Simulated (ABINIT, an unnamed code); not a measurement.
**A GW chain in ABINIT: Ca3BiN (Pm-3m)**

Aim: the G0W0 gap of Ca3BiN (Pm-3m) on LDA, step by step.

Calculated with ABINIT 10.8.3; LDA and many-body steps on it, plane waves.

Most raw output is cut from this account.

## 1. Set-up

It takes space group Pm-3m (No. 221, cubic). Conventional cell: a = 4.888 Å, b = 4.888 Å, c = 4.888 Å, α = 90.00°, β = 90.00°, γ = 90.00°. Nearest to Ca lie 2 N at 2.44 Å. Bi has 12 Ca at 3.46 Å nearest. N has 6 Ca at 2.44 Å nearest. Farther neighbours and most contacts between anions are not listed.

Structure file:

```cif
data_structure
_symmetry_space_group_name_H-M 'P 1'
_symmetry_Int_Tables_number 1
_cell_length_a 4.8884
_cell_length_b 4.8884
_cell_length_c 4.8884
_cell_angle_alpha 90.000
_cell_angle_beta 90.000
_cell_angle_gamma 90.000
_cell_volume 116.82
loop_
_atom_site_label
_atom_site_type_symbol
_atom_site_fract_x
_atom_site_fract_y
_atom_site_fract_z
_atom_site_occupancy
Ca1 Ca 0.00000 0.50000 0.50000 1
Ca2 Ca 0.50000 0.00000 0.50000 1
Ca3 Ca 0.50000 0.50000 0.00000 1
Bi4 Bi 0.00000 0.00000 0.00000 1
N5 N 0.50000 0.50000 0.50000 1
```

The cell and positions come from the Crystallography Open Database and are kept as given unless a step says otherwise. Spin-orbit coupling is left out unless a step names it.

## 2. Ground state

This step: ABINIT 10.8.3; DFT, LDA, plane waves, norm-conserving pseudopotentials.

The ground-state density comes first.

Contents of run.abi:

```
acell 3*1.0 Angstrom
rprim 
  4.888400000000 0.000000000000 0.000000000000
  0.000000000000 4.888400000000 0.000000000000
  0.000000000000 0.000000000000 4.888400000000
ntypat 3
znucl 20 83 7
natom 5
typat 1 1 1 2 3
xred 
  0.000000000000 0.500000000000 0.500000000000
  0.500000000000 0.000000000000 0.500000000000
  0.500000000000 0.500000000000 0.000000000000
  0.000000000000 0.000000000000 0.000000000000
  0.500000000000 0.500000000000 0.500000000000
pp_dirpath "pseudos"
pseudos "Ca.upf, Bi.upf, N.upf"
ecut 36
ngkpt 4 4 4
nshiftk 1
shiftk 0 0 0
kptopt 1
chksymbreak 0
nband 31
occopt 1
tolvrs 1e-10
nstep 60
prtwf 0
optforces 0
optstress 0
indata_prefix "in"
outdata_prefix "out"
tmpdata_prefix "tmp"
```

Launch:

```sh
OMP_NUM_THREADS=1 mpirun -n 4 abinit run.abi > log
```

Elapsed: 39 s, on 4 MPI ranks of Arm Neoverse V1, shared host; peak memory 0.38 GiB.

This step gave:

```yaml
total_energy: -5674.1923 eV
gap: 0.3369 eV
k_of_the_valence_top: 0, 0, 0
k_of_the_conduction_bottom: 0, 0, 0
least_direct_gap: 0.3369 eV
```

The gap is direct, at Γ.

## 3. Bands along the symmetry lines

Levels along a band path, at the cheap level, show where the edges lie and whether the meshes to come will hold them.

Contents of run.abi:

```
acell 3*1.0 Angstrom
rprim 
  4.888400000000 0.000000000000 0.000000000000
  0.000000000000 4.888400000000 0.000000000000
  0.000000000000 0.000000000000 4.888400000000
ntypat 3
znucl 20 83 7
natom 5
typat 1 1 1 2 3
xred 
  0.000000000000 0.500000000000 0.500000000000
  0.500000000000 0.000000000000 0.500000000000
  0.500000000000 0.500000000000 0.000000000000
  0.000000000000 0.000000000000 0.000000000000
  0.500000000000 0.500000000000 0.500000000000
pp_dirpath "pseudos"
pseudos "Ca.upf, Bi.upf, N.upf"
ecut 36
iscf -2
irdden 1
kptopt 0
nkpt 50
kpt 
  0.00000000 0.00000000 0.00000000
  0.00000000 0.06250000 0.00000000
  0.00000000 0.12500000 0.00000000
  0.00000000 0.18750000 0.00000000
  0.00000000 0.25000000 0.00000000
  0.00000000 0.31250000 0.00000000
  0.00000000 0.37500000 0.00000000
  0.00000000 0.43750000 0.00000000
  0.00000000 0.50000000 0.00000000
  0.06250000 0.50000000 0.00000000
  0.12500000 0.50000000 0.00000000
  0.18750000 0.50000000 0.00000000
  0.25000000 0.50000000 0.00000000
  0.31250000 0.50000000 0.00000000
  0.37500000 0.50000000 0.00000000
  0.43750000 0.50000000 0.00000000
  0.50000000 0.50000000 0.00000000
  0.43750000 0.43750000 0.00000000
  0.37500000 0.37500000 0.00000000
  0.31250000 0.31250000 0.00000000
  0.25000000 0.25000000 0.00000000
  0.18750000 0.18750000 0.00000000
  0.12500000 0.12500000 0.00000000
  0.06250000 0.06250000 0.00000000
  0.00000000 0.00000000 0.00000000
  0.06250000 0.06250000 0.06250000
  0.12500000 0.12500000 0.12500000
  0.18750000 0.18750000 0.18750000
  0.25000000 0.25000000 0.25000000
  0.31250000 0.31250000 0.31250000
  0.37500000 0.37500000 0.37500000
  0.43750000 0.43750000 0.43750000
  0.50000000 0.50000000 0.50000000
  0.43750000 0.50000000 0.43750000
  0.37500000 0.50000000 0.37500000
  0.31250000 0.50000000 0.31250000
  0.25000000 0.50000000 0.25000000
  0.18750000 0.50000000 0.18750000
  0.12500000 0.50000000 0.12500000
  0.06250000 0.50000000 0.06250000
  0.00000000 0.50000000 0.00000000
  0.50000000 0.50000000 0.50000000
  0.50000000 0.50000000 0.43750000
  0.50000000 0.50000000 0.37500000
  0.50000000 0.50000000 0.31250000
  0.50000000 0.50000000 0.25000000
  0.50000000 0.50000000 0.18750000
  0.50000000 0.50000000 0.12500000
  0.50000000 0.50000000 0.06250000
  0.50000000 0.50000000 0.00000000
istwfk *1
nband 32
nbdbuf 2
tolwfr 1e-08
nstep 40
prtwf 0
prtvol 0
indata_prefix "in"
outdata_prefix "out"
tmpdata_prefix "tmp"
```

Elapsed: 1.7 min, on 4 MPI ranks; peak memory 0.48 GiB; 6.9 min of CPU time.

Numbers from this step:

```yaml
gap: 0.3369 eV
k_of_the_valence_top: 0, 0, 0
k_of_the_conduction_bottom: 0, 0, 0
least_direct_gap: 0.3369 eV
```

The gap is 0.337 eV, as in the run before at this level.

Electronic bands along the path, in eV, zero at the top of the highest filled band:

```tsv
point	band 22	band 23	band 24	band 25	band 26	band 27	band 28	band 29
Γ	-1.51	0.00	0.00	0.00	0.34	0.34	0.87	1.43
halfway	-1.48	-1.48	-0.67	-0.67	0.76	1.06	1.62	2.51
X	-1.27	-1.27	-1.27	-1.27	1.40	1.92	1.93	2.75
halfway	-1.58	-1.45	-1.39	-1.34	1.91	2.25	2.70	2.77
M	-1.59	-1.59	-1.50	-1.40	2.03	2.61	2.61	2.81
halfway	-1.68	-1.49	-1.04	-0.98	1.27	1.92	2.05	2.34
Γ	-1.51	0.00	0.00	0.00	0.34	0.34	0.87	1.43
halfway	-2.45	-1.51	-1.33	-1.33	1.93	1.93	2.41	2.84
R	-2.78	-2.04	-2.04	-2.04	1.93	1.93	1.93	3.16
halfway	-2.08	-1.75	-1.56	-1.51	2.28	2.46	2.52	2.67
X	-1.27	-1.27	-1.27	-1.27	1.40	1.92	1.93	2.75
jump to R	-2.78	-2.04	-2.04	-2.04	1.93	1.93	1.93	3.16
halfway	-2.20	-1.78	-1.78	-1.75	2.06	2.33	2.33	2.99
M	-1.59	-1.59	-1.50	-1.40	2.03	2.61	2.61	2.81
```

## 4. Empty states on the mesh, 2×2×2 mesh, 90 bands

The sums over transitions need many empty states on a uniform mesh; this step solves for them.

Contents of run.abi:

```
acell 3*1.0 Angstrom
rprim 
  4.888400000000 0.000000000000 0.000000000000
  0.000000000000 4.888400000000 0.000000000000
  0.000000000000 0.000000000000 4.888400000000
ntypat 3
znucl 20 83 7
natom 5
typat 1 1 1 2 3
xred 
  0.000000000000 0.500000000000 0.500000000000
  0.500000000000 0.000000000000 0.500000000000
  0.500000000000 0.500000000000 0.000000000000
  0.000000000000 0.000000000000 0.000000000000
  0.500000000000 0.500000000000 0.500000000000
pp_dirpath "pseudos"
pseudos "Ca.upf, Bi.upf, N.upf"
ecut 36
ngkpt 2 2 2
nshiftk 1
shiftk 0 0 0
kptopt 1
chksymbreak 0
iscf -2
irdden 1
istwfk *1
nband 90
nbdbuf 8
tolwfr 1e-09
nstep 60
prtvol 0
indata_prefix "in"
outdata_prefix "out"
tmpdata_prefix "tmp"
```

Wall time 25 s (4 MPI ranks); peak memory 0.36 GiB; 1.7 min of CPU time.

Numbers from this step:

| Quantity | Value |
| --- | --- |
| gap | 0.3369 eV |
| k of the valence top | 0, 0, 0 |
| k of the conduction bottom | 0, 0, 0 |
| least direct gap | 0.3369 eV |
| k points computed | 4 |
| lowest point of the top converged band, above the valence top | 26.00 eV |

On this mesh the gap is 0.337 eV.

## 5. Screening, 2×2×2 mesh, 82 bands, screening to 98 eV

The RPA dielectric matrix is built and inverted for each q.

This step: RPA screening on LDA, plane waves, norm-conserving pseudopotentials.

run.abi: that of step 4 with these lines changed.

```diff
@@ -23,10 +23,11 @@
 chksymbreak 0
-iscf -2
-irdden 1
 istwfk *1
-nband 90
-nbdbuf 8
-tolwfr 1e-09
-nstep 60
-prtvol 0
+occopt 1
+irdwfk 1
+optdriver 3
+nband 82
+ecuteps 3.6
+inclvkb 2
+awtr 1
+symchi 1
 indata_prefix "in"
```

Wall time 17 s (4 MPI ranks); peak memory 0.97 GiB.

This step gave:

- ε∞ with local fields, on this mesh, along the program's q direction: 309.5
- the same without local fields: 366.9
- plasma frequency: 24.29 eV
- plane waves in the screening matrix: 251

Local fields lower ε∞ by 16 %. The value itself is an artefact of the mesh, where one narrow direct gap carries too much weight.

## 6. Self-energy, 2×2×2 mesh, 82 bands, screening to 98 eV

The self-energy is evaluated for the states that the input lists, and the levels follow from it, in one-shot runs by the linearised quasiparticle equation.

This step: G0W0 on LDA, plane waves, norm-conserving pseudopotentials.

run.abi: that of step 5 with these lines changed.

```diff
@@ -26,8 +26,15 @@
 irdwfk 1
-optdriver 3
+optdriver 4
 nband 82
+gwcalctyp 0
+ecutsigx 36
+symsigma 1
+nkptgw 1
+kptgw 
+  0.0000000000 0.0000000000 0.0000000000
+bdgw 
+  23 27
 ecuteps 3.6
-inclvkb 2
-awtr 1
-symchi 1
+irdscr 1
+ppmodel 1
 indata_prefix "in"
```

The job ended after 5.3 s (4 MPI ranks; peak memory 0.42 GiB; 21 s of CPU time).

Numbers from this step:

| Property | Result |
| --- | --- |
| G0W0 gap on the points computed | 1.135 eV |
| starting gap on the mesh | 0.3369 eV |
| k of the valence top | 0, 0, 0 |
| k of the conduction bottom | 0, 0, 0 |
| Z at the valence top | 0.778 |
| Z at the conduction bottom | 0.803 |
| least direct G0W0 gap on the computed points | 1.135 eV |

The gap on the mesh goes from 0.34 eV to 1.13 eV, a correction of +0.80 eV.

Limits: finite bands, cutoff and mesh; model gap, bands may invert with spin-orbit coupling; exchange with frozen shells missing; no spin-orbit coupling; coarse k mesh. v1 is the top filled band, c1 the lowest empty one. The levels before and after the correction (eV, zero at the valence-band top of each column):

```tsv
	conduction bottom	valence top
Kohn-Sham	0.34	0.00
G0W0	1.14	0.00
```

```tsv
	level	energy (eV)
Kohn-Sham	Γ v3-v1	0.000
Kohn-Sham	Γ c1-c2	0.337
G0W0	Γ v3-v1	0.000
G0W0	Γ c1-c2	1.135
```

## 7. Where the time went

Times are wall times on 4 MPI ranks of Arm Neoverse V1, shared host, good to a factor of about two.

```tsv
step	time	share	memory (GiB)
ground state	39 s	21 %	0.38
bands along the symmetry lines	1.7 min	55 %	0.48
empty states on the mesh	25 s	13 %	0.36
screening	17 s	9 %	0.97
self-energy	5.3 s	3 %	0.42
```

## 8. Summary of results

| Quantity | Value |
| --- | --- |
| LDA gap | 0.34 eV, direct |
| G0W0 gap on the mesh | 1.13 eV |
| GW settings | 2×2×2 mesh, 82 bands, screening to 98 eV, Godby-Needs plasmon pole |
| known limits | not at the basis limit; exchange with frozen shells missing; screening runs away on this mesh; no spin-orbit coupling; coarse k mesh |

What this shows: G0W0 moves the gap on the mesh from 0.34 eV to 1.13 eV (+0.80 eV), with Z of 0.78 and 0.80 at the edges. Local fields lower the RPA ε∞ on this mesh from 366.86 to 309.52; a Γ-centred mesh this coarse tends to raise both, most where the direct gap is narrow, while a short band sum lowers them. Only 1 of the mesh's irreducible points was corrected, so a valley elsewhere could overtake. The dearest step here is «bands along the symmetry lines». Bands and cutoff are finite, so the gap is not at the basis limit. The miss can reach some tenths of an eV and take either sign; the mesh is an error of its own. In the G0W0 run levels were corrected at 1 k point alone, so a gap called «on the mesh» is the least over those, and an edge elsewhere would be missed. The 2×2×2 mesh is coarse for this cell, which bears on the long-range parts of exchange and screening. Where an edge is built on 6p states of lead, bismuth or thallium, scalar-relativistic gaps usually stand too wide, by a few tenths to over one eV. The norm-conserving file of at least one element keeps a d shell over frozen s and p shells of the same row. Exchange with those shells is missing from the self-energy, an error of 0.3 to 0.9 eV in cases checked, whose sign depends on which edge lies on those atoms. On this mesh the RPA ε∞ passes 90, more than nearly any semiconductor shows; a coarse mesh does this where one point with a narrow direct gap carries much weight. The screening is then too strong, and the G0W0 gap should not be taken as the material's. The many-body steps are scalar-relativistic: spin-orbit coupling is not in them.

[Paths, hosts, dates, memory and timing lines, banners, echoed tables and standing remarks are left out of the program output.]

[Logs are printed without paths, hosts, clocks, repeated set-up lines and the standing remarks that a program may print on its own settings, such as how far it seeks lower states.]

[Runs of the session that timed out or met a known fault of the program may be left out.]

[Hosts, paths, dates, database ids (printed as entryN), source tags and the programs' standing remarks are cut or masked in the printed files.]

[G0W0 gaps are taken among the corrected bands and points alone; a level outside them can change the order at an edge.]

[Where the unnamed code stands beside ABINIT at settings called matched, ABINIT's density can come from a denser mesh and the files from another edition; pairs whose starting gaps differed by over 0.03 eV were left out, so agreement reads better than it is.]
